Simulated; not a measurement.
# A low-energy model for TiS2 (P-3m1): bands, U and J

How strongly is the local Coulomb interaction screened in TiS2 (P-3m1)?

Method: non-magnetic LDA, then constrained RPA, plane waves, PAW.

The database entry behind the starting cell is an old determination (1949), so it need not match the best structure at ambient conditions.

**1. Set-up**

It takes space group P-3m1 (No. 164, trigonal). The conventional cell has a = 3.412 Å, b = 3.412 Å, c = 5.695 Å, α = 90.00°, β = 90.00°, γ = 120.00°. Ti has 6 S at 2.43 Å nearest. Nearest to S lie 3 Ti at 2.43 Å. Farther neighbours and most contacts between anions are not listed.

The cell and positions come from the Crystallography Open Database and are kept as given unless a step says otherwise. The program's search for lower electronic states was switched off, so nothing shows that the state found is the lowest. The default PAW set here is soft_2. Its files were made with PBE.

**2. LDA bands and orbital weights**

This step: DFT, LDA, plane waves, PAW.

The input, input.yaml:

```yaml
crystal:
  lattice:
    - [2.41264834, 0.0, -2.41264834]
    - [-2.41264834, 2.41264834, 0.0]
    - [3.28800978, 3.28800978, 3.28800978]
  atoms:
    - { symbol: Ti, position: [0.0, 0.0, 0.0] }
    - { symbol: S, position: [0.3333333333, 0.6666666667, 0.25] }
    - { symbol: S, position: [0.6666666667, 0.3333333333, 0.75] }
kpoints:
  mp_grid: { grid: [12, 12, 4] }
  band_path:
    path:
      - [[0.0, 0.0, 0.0], [0.5, 0.0, 0.0], [0.33333333, 0.33333333, 0.0], [0.0, 0.0, 0.0], [0.0, 0.0, 0.5], [0.5, 0.0, 0.5], [0.33333333, 0.33333333, 0.5], [0.0, 0.0, 0.5]]
      - [[0.5, 0.0, 0.5], [0.5, 0.0, 0.0]]
      - [[0.33333333, 0.33333333, 0.5], [0.33333333, 0.33333333, 0.0]]
    npoints: 10
hamiltonian:
  xc: lda
scf:
  occupations: { method: gaussian, width: 0.08 }
  n_extra_bands: 19
  max_iter: 150
  lower_state_search: "off"
output:
  eigenvalues: true
  fatbands: true
  write_density: true
  write_potential: true
  elf: true
  volumetric_format: npy
```

The run is started by

```
dft run input.yaml --threads 8 --pin off --max-ram 14745MiB --backend cpu --events-out ev --progress --plain --runs-dir out
```

Numbers of over 12 decimals in the logs are rounded to 6 here.

What it wrote:

```text
scf.n_extra_bands = 19 over 12 filled bands (N_el = 24.0): the run solves 31 bands
Engine: dft, aarch64-unknown-linux-gnu
Pseudopotentials: kind: paw
Pseudopotential: Ti, paw, valence charge 12, recommended cutoff 420 eV (normal), Ti.paw
Pseudopotential: S, paw, valence charge 6, recommended cutoff 420 eV (normal), S.paw
Functional definition: SPW92
  exchange = slater_x
  correlation = pw_c
Crystal: 3 atoms, lattice volume = 57.417 Å³
Basis set: ecut = 420 eV, 1123 PW (Γ)
Bands: 31, of which v1, the nominal top of the filled ones, is band 12 counted from 1 (11 counted from 0)
Symmetry: 12 space group operations
Space group: P-3m1 (ITA 164), of the structure as read, at distance tolerance 3.9e-5 Å
k-points: 69 of 576
Non-local potential: Ti, projectors of the file, l = 0: 3, l = 1: 2, l = 2: 3, l = 3: 1
Non-local potential: S, projectors of the file, l = 0: 2, l = 1: 2, l = 2: 2
PAW form: soft (Blöchl's): semilocal exchange-correlation on the pseudo side does not see the compensation charge
PAW frozen core: Ti, regenerated for the run's functional, and the local potential with it (the file was generated under x = pbe(κ = 0.804, μ = 0.219515), c = pbe(β = 0.066725))
PAW frozen core: S, regenerated for the run's functional, and the local potential with it (the file was generated under x = pbe(κ = 0.804, μ = 0.219515), c = pbe(β = 0.066725))
PAW one-centre angular grid: Ti, 590 points (default); XC on 64 Gauss nodes
PAW one-centre angular grid: S, 110 points (default); XC on 64 Gauss nodes
Initial density: superposition of atomic densities (neutral atoms: chi_scale 0, normalization atom), corrected by the library's trained network
Initial wavefunctions: pseudopotential atomic-orbital guess
Functional: x = slater, c = lda
SCF iter   1: F=—  HF=-4193.412253 eV  |F-HF|=—  |Δ(HF+E_count)|=         —  Δρ=7.01e-3  dr2=4.26e-2  ethr=1.77e-3  ⟨swp⟩=5.0  Hψ=10076  notcnv=0  defer=421
preconditioner: auto → Kerker (q_TF=auto, 2.359 Å⁻¹)  [metal: Δε(μ)=0.047 eV  Ē_g=15.140 eV  σ=0.080 eV  W_gap=0.32  n_scr=10 (ndim 8)  ℏωp=19.6 eV  f_vac=0.009  D(μ)=0.76/eV (n_scr^D=2)]
SCF iter   2: F=—  HF=-4193.408852 eV  |F-HF|=—  |Δ(HF+E_count)|=   3.40e-3  Δρ=4.83e-3  dr2=2.26e-2  ethr=1.77e-4  ⟨swp⟩=1.0  Hψ=2691  notcnv=0  defer=533
SCF iter   3: F=—  HF=-4193.406132 eV  |F-HF|=—  |Δ(HF+E_count)|=   2.72e-3  Δρ=7.33e-4  dr2=3.65e-4  ethr=9.43e-5  ⟨swp⟩=1.0  Hψ=1187  notcnv=0  defer=533
SCF iter   4: F=—  HF=-4193.406066 eV  |F-HF|=—  |Δ(HF+E_count)|=   6.58e-5  Δρ=1.61e-4  dr2=2.51e-5  ethr=1.52e-6  ⟨swp⟩=2.0  Hψ=1692  notcnv=0  defer=533
SCF iter   5: F=—  HF=-4193.406063 eV  |F-HF|=—  |Δ(HF+E_count)|=   2.47e-6  Δρ=5.30e-5  dr2=7.03e-6  ethr=1.05e-7  ⟨swp⟩=2.0  Hψ=1735  notcnv=0  defer=533
SCF iter   6: F=—  HF=-4193.406063 eV  |F-HF|=—  |Δ(HF+E_count)|=   6.39e-7  Δρ=2.16e-5  dr2=1.35e-6  ethr=2.93e-8  ⟨swp⟩=1.9  Hψ=1537  notcnv=0  defer=533
SCF iter   7: F=-4193.406062 eV  HF=-4193.406062 eV  |F-HF|=4.03e-8  |Δ(HF+E_count)|=   2.08e-7  Δρ=5.75e-6  dr2=5.04e-8  ethr=4.17e-10  ⟨swp⟩=6.9  Hψ=10439  notcnv=0
SCF 1 converged in 7 iterations: F = -4193.406062 eV  dr2 = 5.04e-8
  greatest PAW one-centre occupation: 0.999 electrons in one spin orbital (limit 2), on the Ti atom at site 0 (counted from 0), in its partial waves of l = 0
NSCF: frozen V_eff on 93 k-points
SCF converged after 7 iterations
Free energy (F): -4193.406062 eV
Harris-Foulkes:  -4193.406062 eV  (|F-HF|=4.03e-8)
Internal energy: -4193.403856 eV  (E = F + TS)
E sigma→0 (E₀):  -4193.404959 eV
Entropy (-TS):   -0.002206 eV (-0.735 meV/atom)
Fermi energy:    7.549717 eV
--- Per-component energies (eV) ---
  E_band       = -217.373802
  E_kinetic    = 484.591085
  E_local      = -1574.427624  (includes V_loc(G=0)·N_el)
  E_nonlocal   = 68.672555
  E_hartree    = 640.783972
  E_xc         = -289.411139
  E_vxc        = -297.394296  (∫ρ·V_xc dr)
  E_paw        = -2135.143699  (= ΣΔE_a)
  E_vpaw       = -180.388725  (= ΣTr[D̂ρ^β])
  E_aug_tail   = 0.000115  (compensation charges beyond the density's cutoff)
  E_ewald      = -1389.101467
  E_core_change = 0.632345  (= ΣΔE_core)
  E_smearing   = -0.002206  (= −TS)
  E_closure    = -0.000000  (closes the sum)
  Σ components = -4193.406062   (vs F -4193.406062, Δ=0.00e0)
--- Band table (eV; the first three rows and the last of 69) ---
  k-point 0: bands = [... 8 lower, 4.8014, 7.5603, 7.6601, 7.6601, 7.9954, 7.9954, 8.3889, 11.0094, ... 15 higher]
  k-point 1: bands = [... 8 lower, 4.8237, 6.3588, 7.5675, 7.5675, 7.9866, 7.9866, 8.8403, 11.1634, ... 15 higher]
  k-point 2: bands = [... 8 lower, 4.8468, 5.0620, 7.4801, 7.4801, 7.9762, 7.9762, 9.0043, 11.3187, ... 15 higher]
  k-point 68: bands = [... 8 lower, 3.7310, 4.5153, 5.3845, 5.3845, 8.6640, 8.9630, 8.9630, 11.2080, ... 15 higher]
```

Run time: 1.7 s. Hardware: 8 threads of Arm Neoverse V1, shared host; peak memory 0.49 GiB; 11 s of CPU time.

Reading the cycles: dr2 is the Hartree energy of the density residual (eV), the measure of convergence; HF is the Harris–Foulkes estimate of the energy, which meets the free energy F at convergence.

The electronic bands at the labelled points (eV, zero at the Fermi level):

```
    point  band 9  band 10  band 11  band 12  band 13  band 14  band 15  band 16
        Γ   -2.75     0.01     0.11     0.11     0.45     0.45     0.84     3.46
  halfway   -2.90    -2.57    -1.22    -0.77     0.40     1.41     1.55     3.37
        M   -2.91    -2.65    -2.60    -1.56     0.17     1.48     1.88     3.66
  halfway   -2.97    -2.85    -2.59    -2.25     0.87     1.54     1.79     3.15
        K   -4.10    -2.62    -2.62    -2.31     1.09     1.75     1.75     2.95
  halfway   -3.28    -2.60    -1.99    -0.89     0.65     1.51     1.69     2.83
        Γ   -2.75     0.01     0.11     0.11     0.45     0.45     0.84     3.46
  halfway   -2.73    -1.19     0.02     0.02     0.44     0.44     1.29     3.61
        A   -2.70    -2.49    -0.07    -0.07     0.43     0.43     1.45     3.77
  halfway   -2.63    -2.60    -1.34    -1.19     0.38     1.49     1.92     2.88
        L   -2.79    -2.79    -1.22    -1.21    -0.11     1.47     1.85     3.36
  halfway   -2.93    -2.93    -2.14    -1.61     0.55     1.53     1.67     3.15
        H   -3.82    -3.03    -2.17    -2.17     1.11     1.41     1.41     3.66
  halfway   -2.72    -2.33    -2.06    -1.31     0.85     1.17     1.95     3.00
        A   -2.70    -2.49    -0.07    -0.07     0.43     0.43     1.45     3.77
jump to L   -2.79    -2.79    -1.22    -1.21    -0.11     1.47     1.85     3.36
  halfway   -2.88    -2.71    -1.86    -1.38     0.08     1.48     1.86     3.60
        M   -2.91    -2.65    -2.60    -1.56     0.17     1.48     1.88     3.66
jump to H   -3.82    -3.03    -2.17    -2.17     1.11     1.41     1.41     3.66
  halfway   -4.11    -2.62    -2.38    -2.38     1.11     1.56     1.56     3.30
        K   -4.10    -2.62    -2.62    -2.31     1.09     1.75     1.75     2.95
```

Of the projections kept (Ti 3d, S 3p), the largest for each band there; the rest of the weight can lie on other orbitals:

```
point      band 9    band 10    band 11    band 12     band 13     band 14     band 15     band 16
    Γ  Ti 3d 0.51  S 3p 0.98  S 3p 0.99  S 3p 0.99  Ti 3d 0.98  Ti 3d 0.98  Ti 3d 0.79   S 3p 0.51
    M   S 3p 0.55  S 3p 0.97  S 3p 0.54  S 3p 0.97  Ti 3d 0.76  Ti 3d 1.00  Ti 3d 0.87  Ti 3d 0.54
    K   S 3p 0.73  S 3p 0.75  S 3p 0.75  S 3p 0.97  Ti 3d 0.91  Ti 3d 0.76  Ti 3d 0.76  Ti 3d 0.65
    Γ  Ti 3d 0.51  S 3p 0.98  S 3p 0.99  S 3p 0.99  Ti 3d 0.98  Ti 3d 0.98  Ti 3d 0.79   S 3p 0.51
    A  Ti 3d 0.52  S 3p 0.97  S 3p 0.99  S 3p 0.99  Ti 3d 0.98  Ti 3d 0.98  Ti 3d 0.68   S 3p 0.52
    L   S 3p 0.63  S 3p 0.58  S 3p 0.95  S 3p 0.97  Ti 3d 0.82  Ti 3d 1.00  Ti 3d 0.89  Ti 3d 0.55
```

Electrostatic potential energy in the ac plane at fractional y = 0.000, with atoms of Ti within 0.2 Å of it. With pseudopotentials it is smooth inside the atoms' cores, unlike the true potential.

Values in eV, 23 rows by 14 columns, each cell a mean:
```
-31 -31 -28 -16  -1   6   9   9   8   5  -4 -20 -29 -31
-30 -28 -22  -9   2   7   8   9   8   6   0 -13 -23 -28
-21 -18 -11  -1   5   7   8   8   8   7   4  -3 -12 -19
 -6  -3   1   5   7   7   6   6   7   7   6   4   0  -4
  6   6   7   8   8   6   5   4   5   7   8   8   7   6
  9   9  10   9   8   6   4   3   5   7   9  10  10   9
 11  11  11  11   9   7   6   5   6   8  10  11  11  11
 12  12  12  12  11   9   8   7   8   9  11  12  12  12
 13  13  13  12  12  11  10  10  10  11  12  12  13  13
 13  13  13  13  12  12  12  12  12  12  13  13  13  13
 13  13  13  13  13  13  12  12  12  13  13  13  13  13
 13  13  13  13  13  13  13  12  13  13  13  13  13  13
 13  13  13  13  13  12  12  12  12  12  13  13  13  13
 13  13  13  12  12  11  11  10  11  11  12  12  13  13
 12  12  12  12  11  10   9   8   9  10  11  12  12  12
 11  11  11  11  10   8   6   5   6   8  10  11  11  11
 10  10  10  10   8   7   5   4   5   7   9  10  10  10
  6   7   8   8   8   6   5   4   5   7   8   8   7   7
 -2   0   3   6   7   7   6   6   6   7   7   5   3   0
-19 -15  -8   1   5   7   8   8   8   7   5  -1 -10 -16
-29 -27 -20  -8   3   7   8   9   8   6   1 -11 -22 -27
-31 -31 -27 -15  -1   6   9   9   8   5  -4 -19 -28 -31
-31 -31 -29 -19  -3   5   8   9   8   5  -6 -22 -30 -31
```
Columns run along a (3.4 Å; values clipped at the 3rd and 97th percentile), rows up along c (5.7 Å). Atoms in or near the plane, at fractional coordinates: Ti at (0.00, 0.00).

ELF in the ac plane at fractional y = 0.000, with atoms of Ti within 0.2 Å of it. It is the smooth field of the valence electrons, not physical close to the nuclei.

Ten even steps from '0' (0.01) to '9' (0.79), each cell a mean:
```
25741133211574
67631356531477
55323678763235
11136899985211
00258999997410
01268999998521
01258999997421
00146899986310
00124677764200
00012333321000
00000011100000
00000000000000
00001233221000
00024567653100
00136889875310
01257999997421
01268999998521
00258999997410
00137899986210
44224688863234
77632466531367
35741234311575
03751122211662
```
Columns run along a (3.4 Å), rows up along c (5.7 Å). Atoms in or near the plane, at fractional coordinates: Ti at (0.00, 0.00).

(Part 1 of 3 ends here.)

[Paths, hosts, dates, memory and timing lines, banners, echoed tables and standing remarks are left out of the program output.]

[Logs are printed without paths, hosts, clocks, repeated set-up lines and the standing remarks that a program may print on its own settings, such as how far it seeks lower states.]

[Runs of the session that timed out or met a known fault of the program may be left out.]

[Hosts, paths, dates, database ids (printed as entryN), source tags and the programs' standing remarks are cut or masked in the printed files.]
